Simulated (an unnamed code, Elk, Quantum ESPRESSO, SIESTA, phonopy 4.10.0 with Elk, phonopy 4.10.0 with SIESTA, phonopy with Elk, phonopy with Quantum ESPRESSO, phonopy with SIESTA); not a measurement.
# GaSb (F-43m): modes at Γ in several programs, part 2 of 2

Aim: the zone-centre modes of GaSb (F-43m) from the forces on displaced atoms, in more than one program.

Quantum ESPRESSO 7.5; DFT LDA, scalar-relativistic, plane waves, JTH PAW pseudopotentials (first level; the others are named where they enter).

So far, highest optical zone-centre mode (no LO-TO term) (cm⁻¹): step 5 (force constants by phonopy, Quantum ESPRESSO LDA (own cell)) 224.

The database entry behind the starting cell differs from later determinations by our own check (about 0.4 % long), so it need not match the best structure at ambient conditions.

## Step 8: From forces to phonons, SIESTA LDA SZP (own cell)

Level of this step: DFT LDA, numerical atomic orbitals (SZP), PseudoDojo norm-conserving pseudopotentials converted to PSML (phonopy 4.10.0 with SIESTA).

Contents of phonons.py:

```python
import numpy as np
import phonopy

ph = phonopy.load('phonopy_disp.yaml', produce_fc=False, is_nac=False)
f = np.load('forces.npy')
ph.forces = f - f.mean(axis=1, keepdims=True)
ph.produce_force_constants()
ph.symmetrize_force_constants()
ph.run_qpoints([[0, 0, 0]])
print('THz', np.round(ph.qpoints.frequencies[0], 3))
ph.set_irreps([0, 0, 0], degeneracy_tolerance=0.05)
ph.show_irreps()
```

Run with:

```bash
$ python phonons.py
```

Output:

```text
THz [-0.    -0.     0.     7.293  7.293  7.293]

-------------------------------
  Irreducible representations
-------------------------------
q-point: [0. 0. 0.]
Point group: -43m
Point group at q-point: -43m

Original rotation matrices:

     1         2         3         4         5         6
 --------  --------  --------  --------  --------  --------
  1  0  0   0  1  0   0  0  1  -1 -1 -1  -1 -1 -1   1  0  0
  0  1  0   0  0  1  -1 -1 -1   1  0  0   0  0  1  -1 -1 -1
  0  0  1  -1 -1 -1   1  0  0   0  1  0   0  1  0   0  0  1

     7         8         9        10        11        12
 --------  --------  --------  --------  --------  --------
  0  1  0   0  0  1  -1 -1 -1   1  0  0   0  1  0   0  0  1
  1  0  0   0  1  0   1  0  0   0  1  0   0  0  1  -1 -1 -1
 -1 -1 -1   1  0  0   0  0  1  -1 -1 -1   1  0  0   0  1  0

    13        14        15        16        17        18
 --------  --------  --------  --------  --------  --------
  1  0  0   0  1  0   0  0  1  -1 -1 -1   0  1  0   0  0  1
 -1 -1 -1   1  0  0   0  1  0   0  0  1  -1 -1 -1   1  0  0
  0  1  0   0  0  1  -1 -1 -1   1  0  0   0  0  1  -1 -1 -1

    19        20        21        22        23        24
 --------  --------  --------  --------  --------  --------
 -1 -1 -1   1  0  0   0  0  1  -1 -1 -1   1  0  0   0  1  0
  0  1  0   0  0  1   1  0  0   0  1  0   0  0  1  -1 -1 -1
  1  0  0   0  1  0   0  1  0   0  0  1  -1 -1 -1   1  0  0

Transformation matrix:

 0.000  0.500  0.500
-0.500 -0.500  0.000
 0.500  0.000  0.500

Rotation matrices after transformation matrix:

     E        S4        C2        S4        C2        sgd
 --------  --------  --------  --------  --------  --------
  1  0  0   0  1  0  -1  0  0   0 -1  0   1  0  0   0  1  0
  0  1  0  -1  0  0   0 -1  0   1  0  0   0 -1  0   1  0  0
  0  0  1   0  0 -1   0  0  1   0  0 -1   0  0 -1   0  0  1

    C2        sgd       C3        sgd       C3        S4
 --------  --------  --------  --------  --------  --------
 -1  0  0   0 -1  0   0  0  1   0  0 -1   0  0  1   0  0 -1
  0  1  0  -1  0  0   1  0  0   0  1  0  -1  0  0   0 -1  0
  0  0 -1   0  0  1   0  1  0  -1  0  0   0 -1  0   1  0  0

    C3        sgd       C3        S4        C3        S4
 --------  --------  --------  --------  --------  --------
  0  0 -1   0  0  1   0  0 -1   0  0  1   0  1  0  -1  0  0
  1  0  0   0  1  0  -1  0  0   0 -1  0   0  0  1   0  0 -1
  0 -1  0   1  0  0   0  1  0  -1  0  0   1  0  0   0  1  0

    C3        sgd       C3        sgd       C3        S4
 --------  --------  --------  --------  --------  --------
  0 -1  0   1  0  0   0 -1  0   1  0  0   0  1  0  -1  0  0
  0  0  1   0  0 -1   0  0 -1   0  0  1   0  0 -1   0  0  1
 -1  0  0   0 -1  0   1  0  0   0  1  0  -1  0  0   0 -1  0

Character table:

  1 (  -0.000): T2
    ( 3,   0.0) ( 1, 180.0) ( 1, 180.0) ( 1, 180.0) ( 1, 180.0) ( 1,   0.0)
    ( 1, 180.0) ( 1,   0.0) ( 0,   0.0) ( 1,   0.0) ( 0,   0.0) ( 1, 180.0)
    ( 0,   0.0) ( 1,   0.0) ( 0,   0.0) ( 1, 180.0) ( 0,   0.0) ( 1, 180.0)
    ( 0,   0.0) ( 1,   0.0) ( 0,   0.0) ( 1,   0.0) ( 0,   0.0) ( 1, 180.0)

  4 (   7.293): T2
    ( 3,   0.0) ( 1, 180.0) ( 1, 180.0) ( 1, 180.0) ( 1, 180.0) ( 1,   0.0)
    ( 1, 180.0) ( 1,   0.0) ( 0,   0.0) ( 1,   0.0) ( 0,   0.0) ( 1, 180.0)
    ( 0,   0.0) ( 1,   0.0) ( 0,   0.0) ( 1, 180.0) ( 0,   0.0) ( 1, 180.0)
    ( 0,   0.0) ( 1,   0.0) ( 0,   0.0) ( 1,   0.0) ( 0,   0.0) ( 1, 180.0)
```

Worked out from the results:

* highest optical zone-centre mode (no LO-TO term): 243.3 cm⁻¹
* lowest optical zone-centre mode: 243.3 cm⁻¹

No LO-TO term; unit eigenvectors of the mass-weighted matrix. Modes at Γ, with each element's share of the kinetic energy:

| mode | frequency (cm⁻¹) | symmetry | Ga % | Sb % |
| --- | --- | --- | --- | --- |
| 1 | 0.0 | T2 | 36 | 64 |
| 2 | 0.0 | T2 | 36 | 64 |
| 3 | 0.0 | T2 | 36 | 64 |
| 4 | 243.3 | T2 | 64 | 36 |
| 5 | 243.3 | T2 | 64 | 36 |
| 6 | 243.3 | T2 | 64 | 36 |

The highest optical mode goes from 224 cm⁻¹ in the first level to 243 cm⁻¹, in a cell 3.3 % larger.

## Step 9: Side by side: Quantum ESPRESSO LDA JTH PAW 50 (own cell) and SIESTA LDA SZP (own cell)

Both runs label their modes, so like is set beside like.

Worked out from the results:

* root-mean-square difference: 18.86 cm⁻¹
* largest difference: 18.86 cm⁻¹

Optical modes, paired by symmetry label. Frequencies side by side, by row:

| q (reciprocal lattice) | mode | Quantum ESPRESSO LDA JTH PAW 50 (own cell) (cm⁻¹) | SIESTA LDA SZP (own cell) (cm⁻¹) |
| --- | --- | --- | --- |
| 0 0 0 | 4 | 224.4 | 243.3 |
| 0 0 0 | 5 | 224.4 | 243.3 |
| 0 0 0 | 6 | 224.4 | 243.3 |

The largest difference on the solved modes is 18.9 cm⁻¹, 8.4 % of the first level's highest frequency, on a mode that goes from 224 to 243 cm⁻¹. With one functional a miss of this size is no scatter between programs: it points to the atomic-orbital basis or the pseudopotentials of the second run.

## Step 10: Forces on displaced atoms, Elk LDA

An all-electron basis needs no pseudopotential; its forces carry a basis error. Each shift is made both ways, which removes forces left at rest.

This step: DFT LDA, all-electron LAPW, scalar-relativistic valence (Elk 11.2.3 (patched)).

Contents of forces.py:

```python
import os
import numpy as np
from ase.io import read, write
from ase.calculators.elk import ELK, ElkProfile
from glob import glob

def calculator(label):
    return ELK(profile=ElkProfile(command='elk', sppath=os.path.abspath('species') + '/'), directory=label, tasks=[0], xctype=3, ngridk=np.array((12, 12, 12)),
               rgkmax=7.5, gmaxvr=14.0, lmaxo=8, lmaxapw=10, stype=3, swidth=0.00367, epspot=1e-8, epsengy=1e-6, maxscl=200, mixtype=3, nempty=6)

forces = []
for name in sorted(glob('POSCAR-*')):
    atoms = read(name, format='vasp')
    atoms.calc = calculator(name.replace('POSCAR', 'disp'))
    forces.append(atoms.get_forces())
    print(name, 'energy', round(atoms.get_potential_energy(), 6), 'eV  largest force', round(float(abs(forces[-1]).max()), 5), 'eV/A', flush=True)
np.save('forces.npy', np.array(forces))
```

Contents of POSCAR:

```
Ga Sb
 1.0000000000000000
     0.0000000000000000    3.0233943000000023    3.0233943000000005
     3.0233943000000010    0.0000000000000000    3.0233943000000001
     3.0233943000000010    3.0233943000000019    0.0000000000000000
 Ga  Sb 
   1   1
Direct
  0.0000000000000000  0.0000000000000000 -0.0000000000000000
  0.2500000000000001  0.2500000000000001  0.2500000000000000
```

Contents of displace.py:

```python
import phonopy
from phonopy.interface.calculator import read_crystal_structure, write_supercells_with_displacements

cell, info = read_crystal_structure('POSCAR', interface_mode='vasp')
ph = phonopy.Phonopy(cell, supercell_matrix=[1, 1, 1], primitive_matrix='P')
ph.generate_displacements(distance=0.03, is_plusminus=True)
write_supercells_with_displacements('vasp', ph.supercell, ph.supercells_with_displacements)
ph.save('phonopy_disp.yaml')
print(len(ph.supercells_with_displacements), 'displaced supercells of', len(ph.supercell), 'atoms')
```

Run with:

```bash
$ python displace.py
$ OMP_NUM_THREADS=2 python forces.py
```

Output:

```text
POSCAR-001 energy -229106.67348 eV  largest force 0.17737 eV/A
POSCAR-002 energy -229106.673491 eV  largest force 0.17915 eV/A
POSCAR-003 energy -229106.673491 eV  largest force 0.17915 eV/A
POSCAR-004 energy -229106.67348 eV  largest force 0.17737 eV/A
```

Worked out from the results:

```yaml
net_force_left_over_by_displaced_cell: 0, 0, 0, 0 eV/Å
```

The largest force component is 0.18 eV/Å.

## Step 11: From forces to phonons, Elk LDA

phonons.py is that of step 8.

Run with:

```bash
$ python phonons.py
```

Output:

```text
THz [-0.     0.     0.     6.806  6.806  6.806]

-------------------------------
  Irreducible representations
-------------------------------
q-point: [0. 0. 0.]
Point group: -43m
Point group at q-point: -43m

Original rotation matrices:

     1         2         3         4         5         6
 --------  --------  --------  --------  --------  --------
  1  0  0   0  1  0   0  0  1  -1 -1 -1  -1 -1 -1   1  0  0
  0  1  0   0  0  1  -1 -1 -1   1  0  0   0  0  1  -1 -1 -1
  0  0  1  -1 -1 -1   1  0  0   0  1  0   0  1  0   0  0  1

     7         8         9        10        11        12
 --------  --------  --------  --------  --------  --------
[...]
13        14        15        16        17        18
 --------  --------  --------  --------  --------  --------
[...]
19        20        21        22        23        24
[...]
Transformation matrix:

 0.000  0.500  0.500
-0.500 -0.500 -0.000
 0.500  0.000  0.500

Rotation matrices after transformation matrix:

     E        S4        C2        S4        C2        sgd
[...]
C2        sgd       C3        sgd       C3        S4
[...]
C3        sgd       C3        S4        C3        S4
 --------  --------  --------  --------  --------  --------
[...]
C3        sgd       C3        sgd       C3        S4
 --------  --------  --------  --------  --------  --------
[...]
0  0  1   0  0 -1   0  0 -1   0  0  1   0  0 -1   0  0  1
 -1  0  0   0 -1  0   1  0  0   0  1  0  -1  0  0   0 -1  0

Character table:

  1 (  -0.000): T2
    ( 3,   0.0) ( 1, 180.0) ( 1, 180.0) ( 1, 180.0) ( 1, 180.0) ( 1,   0.0)
    ( 1, 180.0) ( 1,   0.0) ( 0,   0.0) ( 1,   0.0) ( 0,   0.0) ( 1, 180.0)
    ( 0,   0.0) ( 1,   0.0) ( 0,   0.0) ( 1, 180.0) ( 0,   0.0) ( 1, 180.0)
[...]
4 (   6.806): T2
[...]
( 0,   0.0) ( 1,   0.0) ( 0,   0.0) ( 1, 180.0) ( 0,   0.0) ( 1, 180.0)
    ( 0,   0.0) ( 1,   0.0) ( 0,   0.0) ( 1,   0.0) ( 0,   0.0) ( 1, 180.0)
```

Worked out from the results:

* highest optical zone-centre mode (no LO-TO term): 227.0 cm⁻¹
* lowest optical zone-centre mode: 227.0 cm⁻¹

No LO-TO term; unit eigenvectors of the mass-weighted matrix. Modes at Γ, with each element's share of the kinetic energy:

| mode | frequency (cm⁻¹) | symmetry | Ga % | Sb % |
| --- | --- | --- | --- | --- |
| 1 | 0.0 | T2 | 36 | 64 |
| 2 | 0.0 | T2 | 36 | 64 |
| 3 | 0.0 | T2 | 36 | 64 |
| 4 | 227.0 | T2 | 64 | 36 |
| 5 | 227.0 | T2 | 64 | 36 |
| 6 | 227.0 | T2 | 64 | 36 |

The highest optical mode goes from 224.4 cm⁻¹ in the first level to 227.0 cm⁻¹ in the same cell.

## Step 12: The two compared: Quantum ESPRESSO LDA JTH PAW 50 (own cell) and Elk LDA

Modes are paired by rank here, not by symmetry.

Worked out from the results:

```
root-mean-square difference : 2.63 cm⁻¹
largest difference          : 2.63 cm⁻¹
```

Mode numbers are those of the first run; the acoustic modes at Γ are left out. Frequencies side by side, by row:

| q (reciprocal lattice) | mode | Quantum ESPRESSO LDA JTH PAW 50 (own cell) (cm⁻¹) | Elk LDA (cm⁻¹) |
| --- | --- | --- | --- |
| 0 0 0 | 4 | 224.4 | 227 |
| 0 0 0 | 5 | 224.4 | 227 |
| 0 0 0 | 6 | 224.4 | 227 |

The largest difference on the solved modes is 2.6 cm⁻¹, 1.2 % of the first level's highest frequency.

## Step 13: All levels side by side

Results are set side by side.

Optical modes at the zone centre, no LO-TO term. Levels:

| level | volume (Å³/atom) | highest (cm⁻¹) | median (cm⁻¹) | lowest optical (cm⁻¹) | imaginary modes |
| --- | --- | --- | --- | --- | --- |
| Quantum ESPRESSO LDA JTH PAW 50 (own cell) | 27.64 | 224.4 | 224.4 | 224.4 | 0 |
| SIESTA LDA SZP (own cell) | 28.56 | 243.3 | 243.3 | 243.3 | 0 |
| Elk LDA | 27.64 | 227 | 227 | 227 | 0 |

The highest mode spans 224.4 to 243.3 cm⁻¹ over the rows.

## Step 14: Summary of results

| Property | Result |
| --- | --- |
| space group after relaxation | F-43m |
| highest and lowest optical mode, Quantum ESPRESSO LDA JTH PAW 50 (own cell) | 224 and 224 cm⁻¹ |
| highest and lowest optical mode, SIESTA LDA SZP (own cell) | 243 and 243 cm⁻¹ |
| highest and lowest optical mode, Elk LDA | 227 and 227 cm⁻¹ |
| highest optical zone-centre mode (no LO-TO term) (first level) | 224.4 cm⁻¹ |

In words: With Quantum ESPRESSO LDA the optical modes of GaSb at the zone centre lie at 224 cm⁻¹, so it is stable at Γ. In the first level's cell, Elk LDA misses Quantum ESPRESSO LDA JTH PAW 50 by 1.2 % of its highest frequency (root mean square). Each in its own relaxed cell, SIESTA LDA SZP misses Quantum ESPRESSO LDA JTH PAW 50 by 8.4 % of its highest frequency (root mean square). SIESTA LDA SZP (own cell) and Elk LDA stand 7.2 % apart by the same measure. Elk is the one all-electron program here; Quantum ESPRESSO LDA JTH PAW 50 (own cell) comes nearest to it, within 1.2 %. Where modes are paired by rank, a crossing of modes can hide larger changes than these shares show. No row of the table has an imaginary mode at the zone centre; other wavevectors were not solved. These are harmonic frequencies at zero temperature: anharmonic shifts and linewidths and thermal expansion are left out. Spin-orbit coupling is left out, which can matter for the heavy elements here. The functional closes or nearly closes the gap here, so the crystal was run with smearing as for a metal, whatever it is in nature. The unnamed code's run uses PAW files made for PBE under another functional. The electrons are smeared by 0.1 eV in the forces, which acts like an electron temperature; in a metal or semimetal, modes can move by several per cent with it and with the k mesh.

[Host names and launcher messages were left out of these logs when they were recorded.]

[Logs are printed without paths, hosts, clocks, repeated set-up lines and the standing remarks that a program may print on its own settings, such as how far it seeks lower states.]

[Hosts, paths, dates, database ids (printed as entryN), source tags and the programs' standing remarks are cut or masked in the printed files.]
